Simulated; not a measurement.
# Angle-resolved view of the (001) face of LiPd (8-atom slab)

How far below the vacuum do the levels of the (001) face of LiPd (8-atom slab) lie, and where along the normal do they sit?

Method: DFT, PBEsol, plane-wave PAW, default files, scalar-relativistic, in the first sound run; inputs show where later runs differ.

### Step 1. The starting structure

The cell holds 8 atoms: 4 Li and 4 Pd. Cell: a = 2.767 Å, b = 2.767 Å, c = 27.457 Å, α = 90.0°, β = 90.0°, γ = 120.0°. It derives from LiPd. How the cell was made: stoichiometric; faces unlike. Regions: L1, 1 atom (1 Li); L2, 1 atom (1 Pd); L3, 1 atom (1 Li); mid, 2 atoms (1 Pd and 1 Li); rest, 3 atoms (2 Pd and 1 Li). Vacuum lies along c.

### Step 2. Relaxation

Levels and vacuum steps follow bond lengths, so the atoms are relaxed first. 3 atoms are held to stand for the bulk. A dipole correction cancels the field between unlike faces.

input.yaml reads:

```yaml
crystal:
  lattice:
    - [2.7673, 0.0, 0.0]
    - [-1.38365, 2.3965520999, 0.0]
    - [0.0, 0.0, 27.4571]
  atoms:
    - { symbol: Li, position: [0.333333333, 0.666666667, 0.76326706] }
    - { symbol: Pd, position: [0.0, 0.0, 0.6880479] }
    - { symbol: Li, position: [0.333333333, 0.666666667, 0.61282874] }
    - { symbol: Pd, position: [0.0, 0.0, 0.53760958] }
    - { symbol: Li, position: [0.333333333, 0.666666667, 0.46239042] }
    - { symbol: Pd, position: [0.0, 0.0, 0.38717126] }
    - { symbol: Li, position: [0.333333333, 0.666666667, 0.3119521] }
    - { symbol: Pd, position: [0.0, 0.0, 0.23673294] }
kpoints:
  mp_grid: { grid: [12, 12, 1] }
scf:
  occupations: { method: fermi_dirac, width: 0.05 }
  n_extra_bands: 8
hamiltonian:
  xc: pbesol
  pseudopotentials: { kind: paw }
output:
  forces: true
  write_potential: true
  volumetric_format: []
efield:
  axis: 3
  dipole_correction: true
relax:
  f_tol: 0.03
  max_steps: 45
  constraints: [{ sites: [5, 6, 7] }]
```

The run is started by

```
dft run input.yaml --threads 4 --pin off --max-ram 12288MiB --backend cpu --events-out ev --progress --plain --runs-dir out
```

Numbers of over 12 decimals in the logs are rounded to 6 here.

What it wrote:

```text
scf.n_extra_bands = 8 over 42 filled bands (N_el = 84.0): the run solves 50 bands
Engine: dft, aarch64-unknown-linux-gnu
Pseudopotentials: kind: paw
Pseudopotential: Li, paw, valence charge 3, recommended cutoff 420 eV (normal), Li.paw
Pseudopotential: Pd, paw, valence charge 18, recommended cutoff 420 eV (normal), Pd.paw
Functional definition: PBEsol
  exchange = pbesol_x
  correlation = pbesol_c
Crystal: 8 atoms, lattice volume = 182.095 Å³
Basis set: ecut = 420 eV, 3571 PW (Γ), exchange–correlation on 40×40×384 points (8 copies of the dense FFT grid, shifted against one another)
Bands: 50, of which v1, the nominal top of the filled ones, is band 42 counted from 1 (41 counted from 0)
Symmetry: 6 space group operations
Space group: P3m1 (ITA 156), of the structure as read, at distance tolerance 5.7e-5 Å
k-points: 19 of 144 (time reversal used)
Non-local potential: Li, projectors of the file, l = 0: 3, l = 1: 2, l = 2: 1
Non-local potential: Pd, projectors of the file, l = 0: 2, l = 1: 2, l = 2: 2, l = 3: 1
PAW form: soft (Blöchl's): semilocal exchange-correlation on the pseudo side does not see the compensation charge
PAW frozen core: Pd, regenerated for the run's functional, and the local potential with it (the file was generated under x = pbe(κ = 0.804, μ = 0.219515), c = pbe(β = 0.066725))
PAW one-centre angular grid: Li, 110 points (default); XC on 64 Gauss nodes
PAW one-centre angular grid: Pd, 590 points (default); XC on 64 Gauss nodes
Initial density: superposition of atomic densities (neutral atoms: chi_scale 0, normalization atom), corrected by the library's trained network
Initial wavefunctions: pseudopotential atomic-orbital guess
Functional: x = pbesol(κ = 0.804, μ = 0.123457), c = pbesol(β = 0.046)
SCF iter   1: F=—  HF=-28440.730930 eV  |F-HF|=—  |Δ(HF+E_count)|=         —  Δρ=1.49e-2  dr2=7.30e0  ethr=1.77e-3  p=0.077 e·Å  D=7.68e-2 V/Å  ΔV_dip=-2.11 eV  dr2_dipole=2.60e0  V_vac-E_F(+/−)=3.00/5.12 eV  ⟨swp⟩=9.7  Hψ=4116  notcnv=0  defer=1
efield: sawtooth ramp at fractional position 0.9500 (placed from the atoms, in the widest stretch of the axis that holds none; the zero of the levels goes with the place), width 0.1000; the density the first Hamiltonian is built on has a dipole p = 0.077 e·Å; the dipole correction subtracts the counter field D = 7.68e-2 V/Å, which shifts the + side's vacuum level by -2.11 eV against the − side's; the planar-averaged density in the ramp window peaks in size at 3.7e-4 e/Å³
preconditioner: auto → LDOS  [metal: Δε(μ)=0.080 eV  Ē_g=5.383 eV  σ=0.050 eV  W_gap=0.34  n_scr=20 (ndim 8)  ℏωp=18.3 eV  f_vac=0.365  D(μ)=3.98/eV (n_scr^D=16)  β→1.0]
SCF iter   2: F=—  HF=-28440.777001 eV  |F-HF|=—  |Δ(HF+E_count)|=   4.61e-2  Δρ=2.17e-2  dr2=5.56e0  ethr=1.77e-3  p=0.091 e·Å  D=9.01e-2 V/Å  ΔV_dip=-2.47 eV  dr2_dipole=1.54e-2  V_vac-E_F(+/−)=3.48/5.95 eV  ⟨swp⟩=2.5  Hψ=1628  notcnv=0  defer=24
SCF iter   3: F=—  HF=-28440.593816 eV  |F-HF|=—  |Δ(HF+E_count)|=   1.83e-1  Δρ=7.04e-3  dr2=5.83e-1  ethr=1.77e-3  p=0.075 e·Å  D=7.49e-2 V/Å  ΔV_dip=-2.06 eV  dr2_dipole=2.47e-2  V_vac-E_F(+/−)=3.58/5.64 eV  ⟨swp⟩=2.0  Hψ=1038  notcnv=0  defer=24
SCF iter   4: F=—  HF=-28440.572751 eV  |F-HF|=—  |Δ(HF+E_count)|=   2.11e-2  Δρ=1.17e-3  dr2=3.37e-2  ethr=6.94e-4  p=0.067 e·Å  D=6.68e-2 V/Å  ΔV_dip=-1.84 eV  dr2_dipole=1.55e-2  V_vac-E_F(+/−)=3.67/5.51 eV  ⟨swp⟩=2.1  Hψ=1150  notcnv=0  defer=22
SCF iter   5: F=—  HF=-28440.572194 eV  |F-HF|=—  |Δ(HF+E_count)|=   5.57e-4  Δρ=6.10e-4  dr2=5.11e-3  ethr=4.01e-5  p=0.067 e·Å  D=6.68e-2 V/Å  ΔV_dip=-1.84 eV  dr2_dipole=4.28e-3  V_vac-E_F(+/−)=3.68/5.51 eV  ⟨swp⟩=1.8  Hψ=1195  notcnv=0  defer=22
SCF iter   6: F=—  HF=-28440.572160 eV  |F-HF|=—  |Δ(HF+E_count)|=   3.33e-5  Δρ=3.15e-4  dr2=1.58e-3  ethr=6.09e-6  p=0.067 e·Å  D=6.66e-2 V/Å  ΔV_dip=-1.83 eV  dr2_dipole=1.23e-4  V_vac-E_F(+/−)=3.68/5.51 eV  ⟨swp⟩=2.0  Hψ=1258  notcnv=0  defer=22
SCF iter   7: F=—  HF=-28440.572120 eV  |F-HF|=—  |Δ(HF+E_count)|=   4.00e-5  Δρ=9.79e-5  dr2=1.56e-4  ethr=1.89e-6  p=0.067 e·Å  D=6.66e-2 V/Å  ΔV_dip=-1.83 eV  dr2_dipole=6.24e-6  V_vac-E_F(+/−)=3.68/5.51 eV  ⟨swp⟩=1.5  Hψ=941  notcnv=0  defer=22
SCF iter   8: F=-28440.572100 eV  HF=-28440.572115 eV  |F-HF|=1.50e-5  |Δ(HF+E_count)|=   5.50e-6  Δρ=2.46e-5  dr2=1.23e-5  ethr=2.68e-8  p=0.067 e·Å  D=6.65e-2 V/Å  ΔV_dip=-1.83 eV  dr2_dipole=4.38e-6  V_vac-E_F(+/−)=3.69/5.52 eV  ⟨swp⟩=10.6  Hψ=7813  notcnv=0
WARN: efield: at this solve's end the planar-averaged density reaches 1.24e-4 e/Å³ inside the ramp window [0.9136, 0.0864] (bound 1e-5 e/Å³); the window's nearer edge stands 4.13 Å from this solve's nearest atom along the axis. Its work functions, free energy, forces, stress, dipole, levels and responses can be off, and this figure does not tell by how much. The cell may have no vacuum along `efield.axis`. A short vacuum, a low `basis.ecutwfc` or `basis.ecutrho_ratio` and negative occupations (`scf.occupations.method`) can put density there. See the manual's quickstart, § The vacuum guard
SCF 1 converged in 8 iterations: F = -28440.572100 eV  dr2 = 1.23e-5
  Residual-converged pass: ⟨swp⟩=1.0  Hψ=1026  notcnv=0  max |occ|·‖R‖ = 7.0e-9 eV (tolerance 1.0e-8 eV)  dr2=1.23e-5  dr2_onsite=2.92e-8  max |Δocc| = 2.0e-11
  greatest PAW one-centre occupation: 1.000 electrons in one spin orbital (limit 2), on the Li atom at site 2 (counted from 0), in its partial waves of l = 0
relax step   1: F+E_penalty+E_count = -28440.57209983 eV  Δ(F+E_penalty+E_count) = +0.000e0 eV  max|allowed force component| = 3.329e-1 eV/Å  Δτ_max = 0.0000 Å  (8 SCF iters, dr2 threshold 2.25e-5 eV, accepted)
Initial density: handed on by an earlier stage of this run
Initial wavefunctions: those handed on with the density
iter 1 solved again at ethr=5.10e-4 eV; its pass at ethr=3.10e-3 eV (dr2=4.29e-1 eV) is discarded
SCF iter   1: F=—  HF=-28440.600925 eV  |F-HF|=—  |Δ(HF+E_count)|=         —  Δρ=4.07e-3  dr2=4.61e-1  ethr=5.10e-4  p=0.067 e·Å  D=6.65e-2 V/Å  ΔV_dip=-1.83 eV  dr2_dipole=3.16e-1  V_vac-E_F(+/−)=3.72/5.54 eV  ⟨swp⟩=1.1  Hψ=2959  notcnv=0  defer=19
efield: sawtooth ramp at fractional position 0.9500 (handed on by an earlier solve), width 0.1000; the density the first Hamiltonian is built on has a dipole p = 0.067 e·Å; the dipole correction subtracts the counter field D = 6.65e-2 V/Å, which shifts the + side's vacuum level by -1.83 eV against the − side's; the planar-averaged density in the ramp window peaks in size at 6.0e-5 e/Å³
[...]
SCF 2 converged in 6 iterations: F = -28440.591269 eV  dr2 = 1.09e-6
  greatest PAW one-centre occupation: 1.000 electrons in one spin orbital (limit 2), on the Li atom at site 4 (counted from 0), in its partial waves of l = 0
relax step   2: F+E_penalty+E_count = -28440.59126937 eV  Δ(F+E_penalty+E_count) = -1.917e-2 eV  max|allowed force component| = 3.129e-2 eV/Å  Δτ_max = 0.1028 Å  (6 SCF iters, dr2 threshold 6.93e-6 eV, accepted)
SCF iter   1: F=—  HF=-28440.591684 eV  |F-HF|=—  |Δ(HF+E_count)|=         —  Δρ=7.76e-4  dr2=3.82e-3  ethr=1.54e-4  p=0.069 e·Å  D=6.87e-2 V/Å  ΔV_dip=-1.89 eV  dr2_dipole=1.08e-3  V_vac-E_F(+/−)=3.63/5.51 eV  ⟨swp⟩=2.9  Hψ=1712  notcnv=0  defer=23
efield: sawtooth ramp at fractional position 0.9500 (handed on by an earlier solve), width 0.1000; the density the first Hamiltonian is built on has a dipole p = 0.069 e·Å; the dipole correction subtracts the counter field D = 6.87e-2 V/Å, which shifts the + side's vacuum level by -1.89 eV against the − side's; the planar-averaged density in the ramp window peaks in size at 9.8e-5 e/Å³
preconditioner: auto → LDOS  [metal: Δε(μ)=0.019 eV  Ē_g=5.602 eV  σ=0.050 eV  W_gap=0.10  n_scr=20 (ndim 8)  ℏωp=18.3 eV  f_vac=0.369  D(μ)=3.67/eV (n_scr^D=16)  β→1.0]
SCF iter   2: F=—  HF=-28440.592035 eV  |F-HF|=—  |Δ(HF+E_count)|=   3.51e-4  Δρ=7.95e-4  dr2=5.18e-3  ethr=4.55e-6  p=0.069 e·Å  D=6.86e-2 V/Å  ΔV_dip=-1.88 eV  dr2_dipole=1.37e-3  V_vac-E_F(+/−)=3.63/5.51 eV  ⟨swp⟩=2.1  Hψ=1727  notcnv=0  defer=23
SCF iter   3: F=—  HF=-28440.591239 eV  |F-HF|=—  |Δ(HF+E_count)|=   7.96e-4  Δρ=1.15e-4  dr2=7.91e-5  ethr=4.55e-6  p=0.069 e·Å  D=6.86e-2 V/Å  ΔV_dip=-1.88 eV  dr2_dipole=9.47e-6  V_vac-E_F(+/−)=3.63/5.51 eV  ⟨swp⟩=2.0  Hψ=1381  notcnv=0  defer=23
SCF iter   4: F=—  HF=-28440.591419 eV  |F-HF|=—  |Δ(HF+E_count)|=   1.80e-4  Δρ=5.17e-5  dr2=1.27e-5  ethr=9.42e-8  p=0.069 e·Å  D=6.86e-2 V/Å  ΔV_dip=-1.88 eV  dr2_dipole=1.60e-7  V_vac-E_F(+/−)=3.63/5.51 eV  ⟨swp⟩=2.5  Hψ=1619  notcnv=0  defer=23
SCF iter   5: F=—  HF=-28440.591418 eV  |F-HF|=—  |Δ(HF+E_count)|=   1.77e-6  Δρ=8.86e-6  dr2=2.57e-7  ethr=1.51e-8  p=0.069 e·Å  D=6.86e-2 V/Å  ΔV_dip=-1.88 eV  dr2_dipole=3.55e-8  V_vac-E_F(+/−)=3.63/5.51 eV  ⟨swp⟩=2.0  Hψ=1304  notcnv=0  defer=23
SCF iter   6: F=-28440.591418 eV  HF=-28440.591418 eV  |F-HF|=1.04e-7  |Δ(HF+E_count)|=   2.21e-7  Δρ=2.41e-6  dr2=2.59e-8  ethr=1.19e-10  p=0.069 e·Å  D=6.86e-2 V/Å  ΔV_dip=-1.88 eV  dr2_dipole=1.21e-8  V_vac-E_F(+/−)=3.63/5.51 eV  ⟨swp⟩=9.9  Hψ=6572  notcnv=0
WARN: efield: at this solve's end the planar-averaged density reaches 1.01e-4 e/Å³ inside the ramp window [0.9136, 0.0864] (bound 1e-5 e/Å³); the window's nearer edge stands 4.13 Å from this solve's nearest atom along the axis. Its work functions, free energy, forces, stress, dipole, levels and responses can be off, and this figure does not tell by how much. The cell may have no vacuum along `efield.axis`. A short vacuum, a low `basis.ecutwfc` or `basis.ecutrho_ratio` and negative occupations (`scf.occupations.method`) can put density there. See the manual's quickstart, § The vacuum guard
SCF 3 converged in 6 iterations: F = -28440.591418 eV  dr2 = 2.59e-8
relax step   3: F+E_penalty+E_count = -28440.59141805 eV  Δ(F+E_penalty+E_count) = -1.487e-4 eV  max|allowed force component| = 3.778e-3 eV/Å  Δτ_max = 0.0141 Å  (6 SCF iters, accepted)
NSCF: frozen V_eff on 19 k-points
the band table was solved once a step of the walk had ended and its energy, with any forces and stress, was formed, with the checks that follow a solve (4925 applications of the Hamiltonian). They found nothing against the state; the energy, forces and stress were not computed again (output.eigenvalues in the input reference)
WARN: The output density's exchange-correlation potential varies sharply where the density is thin. Do not read a vacuum level from v_tot or v_xc, or from such a field of the output density. On a cell that repeats whose density bears no net charge and no dipole along the vacuum's axis use v_es (v_loc + v_h of the components); under efield.dipole_correction with no amplitude use v_es + v_field, which holds any externa [...]
SCF converged after 6 iterations
Free energy (F): -28440.591418 eV
Harris-Foulkes:  -28440.591418 eV  (|F-HF|=1.04e-7)
Internal energy: -28440.561887 eV  (E = F + TS)
E sigma→0 (E₀):  -28440.576652 eV
Entropy (-TS):   -0.029531 eV (-3.691 meV/atom)
Fermi energy:    5.354004 eV
Dipole field:    D = 0.068714 V/Å  (p = 0.069148 e·Å, saw-weighted, corrected)
Work function:   Φ+ = 3.6285 eV (in doubt: plateau slope 1.2e-2 eV/Å)   Φ− = 5.5168 eV
Levels:          The Fermi level and band energies are counted from a zero that moves with the ramp; work functions are not
Vacuum region:   at the solve's end the planar-averaged density reaches 1.01e-4 e/Å³ inside the ramp window [0.9136, 0.0864] (bound 1e-5 e/Å³)
--- Per-component energies (eV) ---
  E_band       = -1884.524043
  E_kinetic    = 2149.039610
  E_local      = -84546.628874  (includes V_loc(G=0)·N_el)
  E_nonlocal   = 743.755193
  E_hartree    = 41016.889257
  E_xc         = -713.204133
  E_vxc        = -899.684281  (∫ρ·V_xc dr)
  E_paw        = -14819.571892  (= ΣΔE_a)
  E_vpaw       = -1369.068051  (= ΣTr[D̂ρ^β])
  E_aug_tail   = 0.000923  (compensation charges beyond the density's cutoff)
  E_efield     = 0.002376  (sawtooth field / dipole correction)
  E_vefield    = 4.285231  (∫n·V_field dr)
  E_ewald      = 27727.945559
  E_core_change = 1.210096  (= ΣΔE_core)
  E_smearing   = -0.029531  (= −TS)
  E_closure    = 0.000000  (closes the sum)
  Σ components = -28440.591418   (vs F -28440.591418, Δ=0.00e0)
--- Forces (eV/Å), atoms counted from 1 ---
  atom   1  Li     0.00000000     0.00000000     0.00007995
  atom   2  Pd     0.00000000    -0.00000000    -0.00311756
  atom   3  Li     0.00000000     0.00000000     0.00377846
  atom   4  Pd     0.00000000    -0.00000000     0.00016373
  atom   5  Li    -0.00000000     0.00000000    -0.00103509
  atom   6  Pd     0.00000000    -0.00000000     0.15139299
  atom   7  Li    -0.00000000    -0.00000000    -0.39146366
  atom   8  Pd    -0.00000000    -0.00000000     0.24024269
  max |Σ_I F_I| component: 4.15e-5 eV/Å
--- Band table (eV; the first three rows and the last of 19) ---
  k-point 0: bands = [... 38 lower, 4.0599, 4.1604, 4.1604, 4.2357, 4.2357, 4.4257, 5.0770, 5.0770, ... 4 higher]
  k-point 1: bands = [... 38 lower, 3.8085, 4.0230, 4.1242, 4.1975, 4.2000, 4.6945, 4.9522, 5.0435, ... 4 higher]
  k-point 2: bands = [... 38 lower, 3.8738, 3.9233, 4.0265, 4.1041, 4.1325, 4.5720, 4.9533, 5.6126, ... 4 higher]
  k-point 18: bands = [... 38 lower, 3.4371, 4.3721, 8.3048, 8.4846, 8.6654, 8.9615, 9.0121, 9.3215, ... 4 higher]
--- Relaxed structure (3 steps of the walk, 3 accepted, 0 SCFs on fresh bases) ---
  F+E_penalty+E_count = -28440.59141805 eV   max|allowed force component| = 3.778e-3 eV/Å
  atoms:
    - { symbol: Li, position: [0.333333, 0.666667, 0.759392] }
    - { symbol: Pd, position: [-1.8414890646130102e-17, -1.832606425825659e-17, 0.688467] }
    - { symbol: Li, position: [0.333333, 0.666667, 0.612267] }
    - { symbol: Pd, position: [-1.855924868372229e-17, -1.8614780333440964e-17, 0.537348] }
    - { symbol: Li, position: [0.333333, 0.666667, 0.461816] }
    - { symbol: Pd, position: [-1.8503717059853013e-17, -1.8503717085702404e-17, 0.38717126] }
    - { symbol: Li, position: [0.333333, 0.666667, 0.3119521] }
    - { symbol: Pd, position: [-1.8503717059853013e-17, -1.8503717085702404e-17, 0.23673294] }
```

Elapsed: 14 s, on 4 threads of Arm Neoverse V1, shared host; peak memory 0.56 GiB; 52 s of CPU time.

The steps of the relaxation:

| step | energy less that of the first step (eV) | largest force component (eV/Å) |
| --- | --- | --- |
| 1 | 0.0000 | 0.3329 |
| 2 | -0.0192 | 0.0313 |
| 3 | -0.0193 | 0.0038 |

Forces are held to the 6 operations that the run works with; a distortion that breaks them can't arise in this run.

The atoms that moved most (Å):

| atom | dx | dy | dz | length |
| --- | --- | --- | --- | --- |
| Li1 | 0.000 | 0.000 | -0.106 | 0.106 |
| Li5 | 0.000 | 0.000 | -0.016 | 0.016 |
| Li3 | 0.000 | 0.000 | -0.015 | 0.015 |
| Pd2 | 0.000 | 0.000 | 0.012 | 0.012 |
| Pd4 | 0.000 | 0.000 | -0.007 | 0.007 |

This step gave:

```
free energy               : -28440.5914 eV
energy at zero smearing   : -28440.5767 eV
smearing term TS          : 0.02953 eV
Fermi energy              : 5.354 eV
symmetry operations       : 6
work function, upper face : 3.631 eV
work function, lower face : 5.514 eV
```

The relaxation ends 2.4 meV an atom lower, with a largest force component of 0.0038 eV/Å on the free atoms.

(Continued in part 2 of 3.)

[Logs are printed without paths, hosts, clocks, repeated set-up lines and the standing remarks that a program may print on its own settings, such as how far it seeks lower states.]

[Hosts, paths, dates, database ids (printed as entryN), source tags and the programs' standing remarks are cut or masked in the printed files.]

[Maps of the electrostatic potential energy from the program leave out the sawtooth potential of an applied field or a dipole correction, so their vacuum need not be flat; work functions include it.]
